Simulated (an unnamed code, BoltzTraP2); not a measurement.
## TlCl: deformation potentials from strained cells

What does a small strain do to the gap and valleys of TlCl? The cell was relaxed beforehand at this level; its volume lies 10.6 % under that of the starting entry.

Calculated with the unnamed code; DFT LDA, scalar-relativistic, plane waves, PAW.

The database entry behind the starting cell differs from later determinations by our own check (0.1 to 0.3 % short, probably kX units), so it need not match the best structure at ambient conditions.

**1. The starting structure**

Symmetry: Pm-3m, No. 221, cubic system. Conventional cell: a = 3.694 Å, b = 3.694 Å, c = 3.694 Å, α = 90.00°, β = 90.00°, γ = 90.00°. Nearest to Tl lie 8 Cl at 3.20 Å. Nearest to Cl lie 8 Tl at 3.20 Å. Farther neighbours and most contacts between anions are not listed.

**2. Tight relaxation**

The runs that follow take small differences, which need a base closer to rest than an ordinary relaxation gives.

input.yaml reads:

```yaml
crystal:
  lattice:
    - [3.6939814359, 0.0, 0.0]
    - [0.0, 3.6939814359, 0.0]
    - [0.0, 0.0, 3.6939814359]
  atoms:
    - { symbol: Tl, position: [0.0, 0.0, 0.0] }
    - { symbol: Cl, position: [0.5, 0.5, 0.5] }
kpoints:
  mp_grid: { grid: [8, 8, 8] }
hamiltonian:
  xc: lda
scf:
  occupations: { method: fixed }
output:
  forces: true
  stress: true
  eigenvalues: true
relax:
  adjacent_minimum: "off"
  f_tol: 0.001
  max_steps: 60
  cell: { stress_tol: 0.01 }
```

Command:

```sh
dft run input.yaml --threads 2 --pin off --max-ram 5120MiB --backend cpu --events-out ev --progress --plain --runs-dir out
```

Numbers of over 12 decimals in the logs are rounded to 6 here.

What it wrote:

```text
Engine: dft, aarch64-unknown-linux-gnu
Pseudopotentials: kind: paw
Pseudopotential: Tl, paw, valence charge 13, recommended cutoff 420 eV (normal), Tl.paw
Pseudopotential: Cl, paw, valence charge 7, recommended cutoff 420 eV (normal), Cl.paw
Functional definition: SPW92
  exchange = slater_x
  correlation = pw_c
Crystal: 2 atoms, lattice volume = 50.406 Å³
Basis set: ecut = 420 eV, 1021 PW (Γ)
[...]
--- Relaxed structure (1 steps of the walk, 1 accepted, 1 SCFs on fresh bases) ---
  F+E_penalty+E_count = -12192.45430158 eV   max|allowed force component| = 5.916e-30 eV/Å   (the final SCF, on the basis selected at the relaxed cell)
  cell:  # Å, volume = 50.4062 Å³
    - [3.6939814359, 0.0, 0.0]
    - [0.0, 3.6939814359, 0.0]
    - [0.0, 0.0, 3.6939814359]
  atoms:
    - { symbol: Tl, position: [0.0, 0.0, 0.0] }
    - { symbol: Cl, position: [0.5, 0.5, 0.5] }
[key lines of the parts left out:]
SCF converged after 5 iterations
Free energy (F): -12192.454302 eV
Fermi energy:    6.529264 eV
P = ⅓ Tr σ = -0.0001 GPa (-0.001 kbar)
```

Run time: 2 s. Hardware: 2 threads of Arm Neoverse V1, shared host; peak memory 0.3 GiB; 3.8 s of CPU time.

Little changed from the start: no atom moved by 0.005 Å and no cell edge by 0.1 %.

Numbers from this step:

- free energy: -12192.4543 eV
- pressure: -6.90e-5 GPa
- energy per atom: -6096.2272 eV
- volume per atom: 25.20 Å³
- VBM k: 0, 0, -0.5
- CBM k: 0, 0, -0.5
- gap on the ground-state mesh: 1.568 eV
- direct gap on the ground-state mesh: 1.568 eV

**3. Curvature at the band edges**

Central differences along 13 directions give the curvature at each extremum. Two step lengths are used, which the caption names.

input.yaml, the sections that differ from step 2:

```yaml
scf:
  occupations: { method: gaussian, width: 0.01 }
  n_extra_bands: 8
output:
  eigenvalues: true
  eigenstates:
    kpoints:
      - [0.0, 0.0, -0.5]
      - [0.004703323, 0.0, -0.5]
      - [0.0, 0.004703323, -0.5]
      - [0.0, 0.0, -0.495296677]
      - [0.003325752, 0.003325752, -0.5]
      - [0.003325752, -0.003325752, -0.5]
      - [0.003325752, 0.0, -0.496674248]
      - [0.003325752, 0.0, -0.503325752]
      [... 151 more points cut here ...]
checkpoint:
  read: start.run
  write: ck
  compress: false
  write_wavefunctions: false
  write_every: 100000
# crystal, kpoints, hamiltonian: as in step 2
# relax: removed
```

What it wrote:

```text
[...]
Crystal: 2 atoms, lattice volume = 50.406 Å³
Basis set: ecut = 420 eV, 1021 PW (Γ)
Bands: 18, of which v1, the nominal top of the filled ones, is band 10 counted from 1 (9 counted from 0)
Symmetry: 48 space group operations
[...]
k-points: 35 of 512
[...]
--- Band table (eV; the first three rows and the last of 35) ---
  k-point 0: bands = [... 6 lower, 1.5266, 4.4500, 4.4500, 4.4500, 13.8046, 13.8046, 14.5985, 14.5985, ... 4 higher]
  k-point 1: bands = [... 6 lower, 1.2944, 4.5287, 4.5287, 4.6433, 12.6968, 13.8867, 14.3271, 14.3271, ... 4 higher]
  k-point 2: bands = [... 6 lower, 0.7999, 4.7266, 4.7266, 5.1545, 10.8367, 13.6971, 13.6971, 14.1150, ... 4 higher]
  k-point 34: bands = [... 6 lower, 3.9327, 3.9327, 3.9327, 4.3294, 8.3771, 8.3771, 8.3771, 19.7540, ... 4 higher]
[key lines of the parts left out:]
SCF converged after 3 iterations
Free energy (F): -12192.454302 eV
Fermi energy:    7.313038 eV
```

Wall time 3.8 s (2 threads); peak memory 0.31 GiB; 7.3 s of CPU time.

This step gave:

```yaml
gap: 1.568 eV
least_direct_gap_at_the_extrema: 1.568 eV
```

Principal masses from central differences at 0.008 and 0.03 1/Å; none where several bands meet, where no mass tensor could be fitted or where the gap at the point is too small for a parabola. Band extrema:

| band | point | k1 | k2 | k3 | valleys in the zone | degeneracy | E - E_VBM (eV) | direct gap there (eV) | m1 (m_e) | m2 (m_e) | m3 (m_e) | DOS mass of one valley (m_e) | conductivity mass (m_e) | non-parabolicity (1/eV) |
| --- | --- | --- | --- | --- | --- | --- | --- | --- | --- | --- | --- | --- | --- | --- |
| conduction | X | 0 | 0 | -0.5 | 3 | 1 | 1.568 | 1.568 | 0.123 | 0.249 | 0.249 | 0.197 | 0.186 | - |
| conduction | R | -0.5 | -0.5 | -0.5 | 1 | 3 | 1.848 | 4.048 | - | - | - | - | - | - |
| valence | X | 0 | 0 | -0.5 | 3 | 1 | 0 | 1.568 | 0.167 | 0.495 | 0.495 | 0.345 | 0.299 | - |

The refined gap is 1.568 eV, within a few meV of the value on the ground-state mesh. Spin–orbit coupling is left out, and with these heavy atoms it can move the edges and change the masses.

**4. Strained cell: uniform, +0.5 %**

Uniform scaling of the cell gives the volume potentials and the stiffness against it.

The cell differs from the one that the last finished run ended in (a 3.694 → 3.712 Å, b 3.694 → 3.712 Å, c 3.694 → 3.712 Å).

input.yaml reads:

```yaml
crystal:
  lattice:
    - [3.7124513431, 0.0, 0.0]
    - [0.0, 3.7124513431, 0.0]
    - [0.0, 0.0, 3.7124513431]
  atoms:
    - { symbol: Tl, position: [0.0, 0.0, 0.0] }
    - { symbol: Cl, position: [0.5, 0.5, 0.5] }
kpoints:
  mp_grid: { grid: [6, 6, 6] }
hamiltonian:
  xc: lda
scf:
  occupations: { method: gaussian, width: 0.01 }
  n_extra_bands: 8
output:
  forces: true
  stress: true
  eigenvalues: true
  eigenstates:
    kpoints:
      - [0.0, 0.0, 0.5]
      - [0.0, 0.5, 0.0]
      - [0.5, 0.0, 0.0]
      - [0.5, 0.5, 0.5]
      - [0.0, 0.0, 0.5]
      - [0.0, 0.5, 0.0]
      - [0.5, 0.0, 0.0]
  write_potential: true
  volumetric_format: npy
```

What it wrote:

```text
[...]
Crystal: 2 atoms, lattice volume = 51.166 Å³
Basis set: ecut = 420 eV, 1021 PW (Γ)
Bands: 18, of which v1, the nominal top of the filled ones, is band 10 counted from 1 (9 counted from 0)
Symmetry: 48 space group operations
[...]
k-points: 20 of 216
[...]
k-point 0: bands = [... 6 lower, 1.3345, 4.2970, 4.2970, 4.2970, 13.6181, 13.6181, 14.3077, 14.3077, ... 4 higher]
  k-point 1: bands = [... 6 lower, 0.9732, 4.4282, 4.4282, 4.6105, 11.8539, 13.7656, 13.8694, 13.8694, ... 4 higher]
  k-point 2: bands = [... 6 lower, 0.3535, 4.7079, 4.7079, 5.4333, 9.3992, 13.0358, 13.0358, 14.1420, ... 4 higher]
  k-point 19: bands = [... 6 lower, 3.7809, 3.7809, 3.7809, 4.0857, 8.2134, 8.2134, 8.2134, 19.4334, ... 4 higher]
[key lines of the parts left out:]
SCF converged after 6 iterations
Free energy (F): -12192.452235 eV
Fermi energy:    7.099105 eV
P = ⅓ Tr σ = -0.5283 GPa (-5.283 kbar)
```

Wall time 1.1 s (2 threads); peak memory 0.28 GiB.

From the run's Fermi level; bands 1 to 10 are filled. Levels at the listed points:

| k1 | k2 | k3 | band 8 (eV) | band 9 (eV) | band 10 (eV) | band 11 (eV) | band 12 (eV) | band 13 (eV) |
| --- | --- | --- | --- | --- | --- | --- | --- | --- |
| 0 | 0 | 0.5 | -2.241 | -2.241 | -0.8048 | 0.8048 | 5.538 | 5.538 |
| 0 | 0.5 | 0 | -2.241 | -2.241 | -0.8048 | 0.8048 | 5.538 | 5.538 |
| 0.5 | 0 | 0 | -2.241 | -2.241 | -0.8048 | 0.8048 | 5.538 | 5.538 |
| 0.5 | 0.5 | 0.5 | -3.318 | -3.318 | -3.014 | 1.114 | 1.114 | 1.114 |
| 0 | 0 | 0.5 | -2.241 | -2.241 | -0.8048 | 0.8048 | 5.538 | 5.538 |
| 0 | 0.5 | 0 | -2.241 | -2.241 | -0.8048 | 0.8048 | 5.538 | 5.538 |
| 0.5 | 0 | 0 | -2.241 | -2.241 | -0.8048 | 0.8048 | 5.538 | 5.538 |

The pressure is -0.53 GPa.

The run ends at a pressure of -0.53 GPa.

**5. Strained cell: uniform, -0.5 %**

The opposite sign, so that central differences cancel the even orders.

The cell differs from the one that the last finished run ended in (a 3.712 → 3.676 Å, b 3.712 → 3.676 Å, c 3.712 → 3.676 Å).

Changes to input.yaml since step 4:

```diff
@@ -2,5 +2,5 @@
   lattice:
-    - [3.7124513431, 0.0, 0.0]
-    - [0.0, 3.7124513431, 0.0]
-    - [0.0, 0.0, 3.7124513431]
+    - [3.6755115287, 0.0, 0.0]
+    - [0.0, 3.6755115287, 0.0]
+    - [0.0, 0.0, 3.6755115287]
   atoms:
```

What it wrote:

```text
[...]
Crystal: 2 atoms, lattice volume = 49.654 Å³
Basis set: ecut = 420 eV, 949 PW (Γ)
Bands: 18, of which v1, the nominal top of the filled ones, is band 10 counted from 1 (9 counted from 0)
Symmetry: 48 space group operations
[...]
k-points: 20 of 216
[...]
k-point 0: bands = [... 6 lower, 1.7237, 4.6084, 4.6084, 4.6084, 13.9958, 13.9958, 14.8955, 14.8955, ... 4 higher]
  k-point 1: bands = [... 6 lower, 1.3131, 4.7483, 4.7483, 4.9619, 12.3501, 14.1356, 14.4135, 14.4135, ... 4 higher]
  k-point 2: bands = [... 6 lower, 0.6297, 5.0472, 5.0472, 5.8447, 9.8582, 13.5119, 13.5119, 14.4896, ... 4 higher]
  k-point 19: bands = [... 6 lower, 4.0906, 4.0906, 4.0906, 4.5779, 8.5437, 8.5437, 8.5437, 20.0824, ... 4 higher]
[key lines of the parts left out:]
SCF converged after 6 iterations
Free energy (F): -12192.452030 eV
Fermi energy:    7.532969 eV
P = ⅓ Tr σ = 0.6049 GPa (6.049 kbar)
```

Wall time 1.1 s (2 threads); peak memory 0.28 GiB.

From the run's Fermi level; bands 1 to 10 are filled. Levels at the listed points:

| k1 | k2 | k3 | band 8 (eV) | band 9 (eV) | band 10 (eV) | band 11 (eV) | band 12 (eV) | band 13 (eV) |
| --- | --- | --- | --- | --- | --- | --- | --- | --- |
| 0 | 0 | 0.5 | -2.325 | -2.325 | -0.7615 | 0.7615 | 5.553 | 5.553 |
| 0 | 0.5 | 0 | -2.325 | -2.325 | -0.7615 | 0.7615 | 5.553 | 5.553 |
| 0.5 | 0 | 0 | -2.325 | -2.325 | -0.7615 | 0.7615 | 5.553 | 5.553 |
| 0.5 | 0.5 | 0.5 | -3.442 | -3.442 | -2.955 | 1.011 | 1.011 | 1.011 |
| 0 | 0 | 0.5 | -2.325 | -2.325 | -0.7615 | 0.7615 | 5.553 | 5.553 |
| 0 | 0.5 | 0 | -2.325 | -2.325 | -0.7615 | 0.7615 | 5.553 | 5.553 |
| 0.5 | 0 | 0 | -2.325 | -2.325 | -0.7615 | 0.7615 | 5.553 | 5.553 |

The pressure is 0.60 GPa.

The run ends at a pressure of 0.60 GPa.

**6. Strained cell: along z, +0.5 %**

A stretch along z lowers the symmetry: it can split degenerate edges and shift valleys on the z axis against those on x and y.

The cell differs from the one that the last finished run ended in (a 3.676 → 3.694 Å, b 3.676 → 3.694 Å, c 3.676 → 3.712 Å).

Changes to input.yaml since step 5:

```diff
@@ -2,5 +2,5 @@
   lattice:
-    - [3.6755115287, 0.0, 0.0]
-    - [0.0, 3.6755115287, 0.0]
-    - [0.0, 0.0, 3.6755115287]
+    - [3.6939814359, 0.0, 0.0]
+    - [0.0, 3.6939814359, 0.0]
+    - [0.0, 0.0, 3.7124513431]
   atoms:
```

What it wrote:

```text
[...]
Crystal: 2 atoms, lattice volume = 50.658 Å³
Basis set: ecut = 420 eV, 1021 PW (Γ)
Bands: 18, of which v1, the nominal top of the filled ones, is band 10 counted from 1 (9 counted from 0)
Symmetry: 16 space group operations
[...]
k-points: 40 of 216
[...]
k-point 0: bands = [... 6 lower, 1.4620, 4.3726, 4.4130, 4.4130, 13.7212, 13.7640, 14.4598, 14.5218, ... 4 higher]
  k-point 1: bands = [... 6 lower, 1.0757, 4.5452, 4.5452, 4.7159, 11.9994, 13.9067, 14.0636, 14.0636, ... 4 higher]
  k-point 2: bands = [... 6 lower, 0.4270, 4.8273, 4.8273, 5.5767, 9.5550, 13.2049, 13.2049, 14.2687, ... 4 higher]
  k-point 39: bands = [... 6 lower, 3.8777, 3.8777, 3.8920, 4.2478, 8.3108, 8.3108, 8.3455, 19.5879, ... 4 higher]
[key lines of the parts left out:]
SCF converged after 6 iterations
Free energy (F): -12192.453270 eV
Fermi energy:    7.238714 eV
P = ⅓ Tr σ = -0.1709 GPa (-1.709 kbar)
```

Run time: 1.7 s. Hardware: 2 threads; peak memory 0.3 GiB.

From the run's Fermi level; bands 1 to 10 are filled. Levels at the listed points:

| k1 | k2 | k3 | band 8 (eV) | band 9 (eV) | band 10 (eV) | band 11 (eV) | band 12 (eV) | band 13 (eV) |
| --- | --- | --- | --- | --- | --- | --- | --- | --- |
| 0 | 0 | 0.5 | -2.26 | -2.26 | -0.7818 | 0.8164 | 5.56 | 5.56 |
| 0 | 0.5 | 0 | -2.282 | -2.254 | -0.791 | 0.7818 | 5.491 | 5.59 |
| 0.5 | 0 | 0 | -2.282 | -2.254 | -0.791 | 0.7818 | 5.491 | 5.59 |
| 0.5 | 0.5 | 0.5 | -3.361 | -3.347 | -2.991 | 1.072 | 1.072 | 1.107 |
| 0 | 0 | 0.5 | -2.26 | -2.26 | -0.7818 | 0.8164 | 5.56 | 5.56 |
| 0 | 0.5 | 0 | -2.282 | -2.254 | -0.791 | 0.7818 | 5.491 | 5.59 |
| 0.5 | 0 | 0 | -2.282 | -2.254 | -0.791 | 0.7818 | 5.491 | 5.59 |

At this level the gap is 1.56 eV on the k-mesh of the self-consistent run, which can miss the band edges.

**7. Strained cell: along z, -0.5 %**

The same strain reversed: the difference of the two runs gives the linear term.

The cell differs from the one that the last finished run ended in (c 3.712 → 3.676 Å).

Changes to input.yaml since step 6:

```diff
@@ -4,3 +4,3 @@
     - [0.0, 3.6939814359, 0.0]
-    - [0.0, 0.0, 3.7124513431]
+    - [0.0, 0.0, 3.6755115287]
   atoms:
```

What it wrote:

```text
[...]
Crystal: 2 atoms, lattice volume = 50.154 Å³
Basis set: ecut = 420 eV, 997 PW (Γ)
Bands: 18, of which v1, the nominal top of the filled ones, is band 10 counted from 1 (9 counted from 0)
Symmetry: 16 space group operations
[...]
k-points: 40 of 216
[...]
k-point 0: bands = [... 6 lower, 1.5917, 4.4895, 4.4895, 4.5308, 13.8464, 13.8904, 14.6758, 14.6758, ... 4 higher]
  k-point 1: bands = [... 6 lower, 1.2077, 4.6282, 4.6282, 4.8527, 12.2019, 13.9918, 14.2151, 14.2151, ... 4 higher]
  k-point 2: bands = [... 6 lower, 0.5542, 4.9244, 4.9244, 5.6966, 9.6984, 13.3397, 13.3397, 14.3606, ... 4 higher]
  k-point 39: bands = [... 6 lower, 3.9758, 3.9906, 3.9906, 4.4119, 8.4092, 8.4441, 8.4441, 19.8332, ... 4 higher]
[key lines of the parts left out:]
SCF converged after 6 iterations
Free energy (F): -12192.453220 eV
Fermi energy:    7.376004 eV
P = ⅓ Tr σ = 0.2066 GPa (2.066 kbar)
```

It took 1.6 s on 2 threads; peak memory 0.3 GiB; 3.1 s of CPU time.

From the run's Fermi level; bands 1 to 10 are filled. Levels at the listed points:

| k1 | k2 | k3 | band 8 (eV) | band 9 (eV) | band 10 (eV) | band 11 (eV) | band 12 (eV) | band 13 (eV) |
| --- | --- | --- | --- | --- | --- | --- | --- | --- |
| 0 | 0 | 0.5 | -2.292 | -2.292 | -0.7723 | 0.7631 | 5.546 | 5.546 |
| 0 | 0.5 | 0 | -2.297 | -2.269 | -0.7632 | 0.7978 | 5.515 | 5.616 |
| 0.5 | 0 | 0 | -2.297 | -2.269 | -0.7632 | 0.7978 | 5.515 | 5.616 |
| 0.5 | 0.5 | 0.5 | -3.385 | -3.385 | -2.964 | 1.033 | 1.068 | 1.068 |
| 0 | 0 | 0.5 | -2.292 | -2.292 | -0.7723 | 0.7631 | 5.546 | 5.546 |
| 0 | 0.5 | 0 | -2.297 | -2.269 | -0.7632 | 0.7978 | 5.515 | 5.616 |
| 0.5 | 0 | 0 | -2.297 | -2.269 | -0.7632 | 0.7978 | 5.515 | 5.616 |

The run ends at a pressure of 0.21 GPa.

**8. Strained cell: shear along [111], +0.5 %**

A shear along [111] gives the trigonal potential and C44.

The cell differs from the one that the last finished run ended in (c 3.676 → 3.694 Å, α 90.0 → 89.4°, β 90.0 → 89.4°, γ 90.0 → 89.4°).

Changes to input.yaml since step 7:

```diff
@@ -2,5 +2,5 @@
   lattice:
-    - [3.6939814359, 0.0, 0.0]
-    - [0.0, 3.6939814359, 0.0]
-    - [0.0, 0.0, 3.6755115287]
+    - [3.6939814359, 0.0184699072, 0.0184699072]
+    - [0.0184699072, 3.6939814359, 0.0184699072]
+    - [0.0184699072, 0.0184699072, 3.6939814359]
   atoms:
```

What it wrote:

```text
[...]
Crystal: 2 atoms, lattice volume = 50.402 Å³
Basis set: ecut = 420 eV, 991 PW (Γ)
Bands: 18, of which v1, the nominal top of the filled ones, is band 10 counted from 1 (9 counted from 0)
Symmetry: 12 space group operations
[...]
k-points: 32 of 216
[...]
k-point 0: bands = [... 6 lower, 1.5289, 4.4287, 4.4287, 4.4963, 13.8070, 13.8070, 14.5152, 14.6432, ... 4 higher]
  k-point 1: bands = [... 6 lower, 1.1427, 4.5676, 4.6052, 4.7858, 12.0995, 13.9451, 14.1286, 14.1600, ... 4 higher]
  k-point 2: bands = [... 6 lower, 0.4907, 4.8645, 4.8871, 5.6391, 9.6271, 13.2467, 13.2973, 14.3205, ... 4 higher]
  k-point 31: bands = [... 6 lower, 3.8875, 3.9442, 3.9442, 4.3595, 8.3140, 8.4115, 8.4115, 19.6255, ... 4 higher]
[key lines of the parts left out:]
SCF converged after 6 iterations
Free energy (F): -12192.452805 eV
Fermi energy:    7.316058 eV
P = ⅓ Tr σ = 0.0310 GPa (0.310 kbar)
```

The job ended after 1.4 s (2 threads; peak memory 0.29 GiB; 2.6 s of CPU time).

(Part 1 of 2 ends here.)

[Launcher and loader lines and one remark on files are left out of these logs.]

[Logs are printed without paths, hosts, clocks, repeated set-up lines and the standing remarks that a program may print on its own settings, such as how far it seeks lower states.]

[Hosts, paths, dates, database ids (printed as entryN), source tags and the programs' standing remarks are cut or masked in the printed files.]
